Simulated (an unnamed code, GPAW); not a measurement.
# Cost against accuracy in the optics of TePdS (model structure), part 2 of 2

Aim: to see which settings the spectrum of TePdS (model structure) depends on, and what each costs. The cell was made here by substitution or stacking, whether or not such a phase is known. The cell is first relaxed with the unnamed code.

GPAW 26.7.0; DFT, RPBE, plane-wave PAW (GPAW data sets), scalar-relativistic, RPA, optical limit.

So far. Step 3 (Ground state): There is a gap, 0.56 eV on this mesh (points off the mesh can give less), so no carriers' term is needed. Step 6 (Tetrahedron sum): The static polarisability goes from 12.5 to 12.3 Å.

### Step 7. Scissors of 0.5 eV (continued)

The absorbance of the free sheet has structure finer than the step of the table below, so its rows give means over 0.5 eV, whole bins alone (the curve runs from 0 to 15.0 eV). Peaks (eV: height): base run 1.25: 11.1, 2.59: 11.5, 4.07: 6.24, 6.44: 10.6, 7.15: 11.2, 9.48: 7.83, 10.74: 9.13; scissors of 0.5 eV 1.42: 13.4, 1.73: 15.1, 3.10: 13.8, 6.93: 11.5, 7.67: 11.8, 9.96: 8.01, 11.25: 9.56.

The runs together. Table of absorbance of the free sheet by photon energy; means over each step:

```tsv
photon energy (eV)	base run (%)	scissors of 0.5 eV (%)
0.5	0.603	0.0617
1.0	8.39	1.12
1.5	10.2	12.1
2.0	8.66	13.4
2.5	10.6	10.8
3.0	8.54	12.7
3.5	5.66	10.0
4.0	5.40	6.56
4.5	4.50	6.12
5.0	4.07	5.04
5.5	4.77	4.54
6.0	6.06	5.24
6.5	8.74	6.58
7.0	9.06	9.39
7.5	9.05	9.67
8.0	6.38	9.63
8.5	5.22	6.79
9.0	5.99	5.54
9.5	6.67	6.33
10.0	6.01	7.02
10.5	7.78	6.31
11.0	8.05	8.15
11.5	6.53	8.41
12.0	6.48	6.81
12.5	5.69	6.77
13.0	5.59	5.92
13.5	5.01	5.82
14.0	4.94	5.22
14.5	5.03	5.13
```

The static polarisability goes from 12.5 to 9.46 Å.

### Step 8. Fewer bands

How many empty bands does the window need?

File df.py:

```python
from gpaw.response.df import DielectricFunction

df = DielectricFunction('full.gpw', frequencies={'type': 'nonlinear', 'domega0': 0.03, 'omega2': 8},
                        ecut=80,
                        eta=0.05,
                        nbands=27,
                        truncation='2D',
                        txt='df.txt')
for direction in ['x']:
    df.get_polarizability(xc='RPA', direction=direction, filename=f'df_{direction}.csv')
```

The run is started by

```console
> OMP_NUM_THREADS=1 python df.py
```

Numbers of over 12 decimals in the logs are rounded to 6 here.

What it wrote:

```text
Using integrator: PointIntegrator
NonLinearFrequencyDescriptor(from 0.000 to 61.537 eV, 491 points)
Nonperiodic BCs:  [False False  True]
Using integrator: PointIntegrator
NonLinearFrequencyDescriptor(from 0.000 to 61.537 eV, 491 points)
Nonperiodic BCs:  [False False  True]

Calculating chi0 body with:
    Ground state adapter containing:
    Number of spins: 1
    Number of kpoints: 576
    Number of irreducible kpoints: 61
    Number of completely occupied states: 14
    Number of partially occupied states: 14

    Linear response parametrization:
    q_c: [0.0, 0.0, 0.0]
[...]
Calculating chi0 optical extensions with:
    Ground state adapter containing:
    Number of spins: 1
    Number of kpoints: 576
    Number of irreducible kpoints: 61
    Number of completely occupied states: 14
    Number of partially occupied states: 14

    Linear response parametrization:
    Number of frequency points: 491
    Planewave cutoff: 80.0
    Number of bands: 27
    Number of planewaves: 381
    Broadening (eta): 0.05
Integrating chi0 head and wings.

Symmetries of q_c:
    Direct symmetries (Uq -> q): 6
    Indirect symmetries (TUq -> q): 6
In total 12 allowed symmetries.

61 groups of equivalent kpoints. 89.409722% reduction.

Integral kind: spectral function wings
```

Numbers from this step:

| Property | Result |
| --- | --- |
| static polarisability along x | 12.33 Å |

The runs together. The absorbance of the free sheet by photon energy; read off at these points:

```tsv
photon energy (eV)	base run (%)	fewer bands (%)
0.00	0	0
0.50	0.248	0.245
1.00	7.98	7.90
1.25	11.1	11.0
1.50	10.3	10.2
2.00	7.63	7.52
2.50	10.5	10.4
2.59	11.5	11.5
3.00	8.31	8.47
3.50	6.18	6.29
4.00	5.48	5.56
4.50	4.78	4.82
5.00	4.63	4.72
5.50	4.95	-
6.00	5.86	-
6.50	8.91	-
7.00	8.70	-
7.15	11.1	-
7.50	9.65	-
8.00	6.18	-
8.50	4.91	-
9.00	5.78	-
9.50	7.69	-
10.00	5.82	-
10.50	7.70	-
11.00	8.26	-
11.50	6.42	-
12.00	6.61	-
12.50	6.07	-
13.00	5.65	-
13.50	4.97	-
14.00	5.00	-
14.50	4.94	-
```

The static polarisability goes from 12.5 to 12.3 Å.

### Step 9. Local-field cutoff, 130 eV

The size of the dielectric matrix is changed.

File df.py:

```python
from gpaw.response.df import DielectricFunction

df = DielectricFunction('full.gpw', frequencies={'type': 'nonlinear', 'domega0': 0.03, 'omega2': 8},
                        ecut=130,
                        eta=0.05,
                        nbands=53,
                        truncation='2D',
                        txt='df.txt')
for direction in ['z']:
    df.get_polarizability(xc='RPA', direction=direction, filename=f'df_{direction}.csv')
```

The run is started by

```console
> OMP_NUM_THREADS=1 python df.py
```

What it wrote:

```text
Using integrator: PointIntegrator
NonLinearFrequencyDescriptor(from 0.000 to 70.275 eV, 506 points)
Nonperiodic BCs:  [False False  True]
Using integrator: PointIntegrator
NonLinearFrequencyDescriptor(from 0.000 to 70.275 eV, 506 points)
Nonperiodic BCs:  [False False  True]

Calculating chi0 body with:
    Ground state adapter containing:
    Number of spins: 1
    Number of kpoints: 576
    Number of irreducible kpoints: 61
    Number of completely occupied states: 14
    Number of partially occupied states: 14

    Linear response parametrization:
    q_c: [0.0, 0.0, 0.0]
    Number of frequency points: 506
    Planewave cutoff: 130.0
    Number of bands: 53
    Number of planewaves: 827
    Broadening (eta): 0.05

Integrating chi0 body.

Symmetries of q_c:
    Direct symmetries (Uq -> q): 6
    Indirect symmetries (TUq -> q): 6
In total 12 allowed symmetries.

61 groups of equivalent kpoints. 89.409722% reduction.

Integral kind: spectral function
```

The run ended with an error.

### Step 10. Runs side by side

Missteps, static runs and runs along another axis are left out of this table.

The series side by side:

```tsv
no.	run	static polarisability along x (Å)
1	dielectric function, RPA	12.52
2	tetrahedron sum	12.29
3	scissors of 0.5 eV	9.463
4	fewer bands	12.33
```

### Step 11. Outcome

| Item | Value |
| --- | --- |
| static polarisability along x | 12.5 Å |

**Reading.** The static polarisability moves most in “scissors of 0.5 eV” (-24 %), “tetrahedron sum” (-2 %) and “fewer bands” (-2 %). On the mesh the gap is 0.51 eV and the least direct gap 0.78 eV, so on this mesh the band edges lie at different points. Across the runs of step 10 the static polarisability along x runs from 9.46 Å (scissors of 0.5 eV) to 12.5 Å (dielectric function, RPA). Excitons and phonon-assisted transitions are missing; RPBE gaps are as a rule too small, which pulls the onset down and the polarisability up. Spin-orbit coupling is left out although heavy atoms are present. GPAW gives the polarisability directly, with the Coulomb interaction cut off across the sheet. In this version of GPAW the matrix elements of the optical limit are incomplete, which can lower ε − 1 by up to a tenth where first-row anions or d states rule, and shift it by more in d metals. In the base run the sum runs over mesh points 0.08 Å⁻¹ apart with no interpolation, so peaks are partly noise of the mesh; over so small a direct gap single mesh points weigh heavily, so ε∞, n and their changes from run to run can be far off. Besides steps told in other documents, this task had 1 step that the program refused or didn't finish; those not told in a step above aren't shown.

[Machine, clock and banner lines and Python warnings are left out of the logs.]

[Logs are printed without paths, hosts, clocks, repeated set-up lines and the standing remarks that a program may print on its own settings, such as how far it seeks lower states.]

[Hosts, paths, dates, database ids (printed as entryN), source tags and the programs' standing remarks are cut or masked in the printed files.]
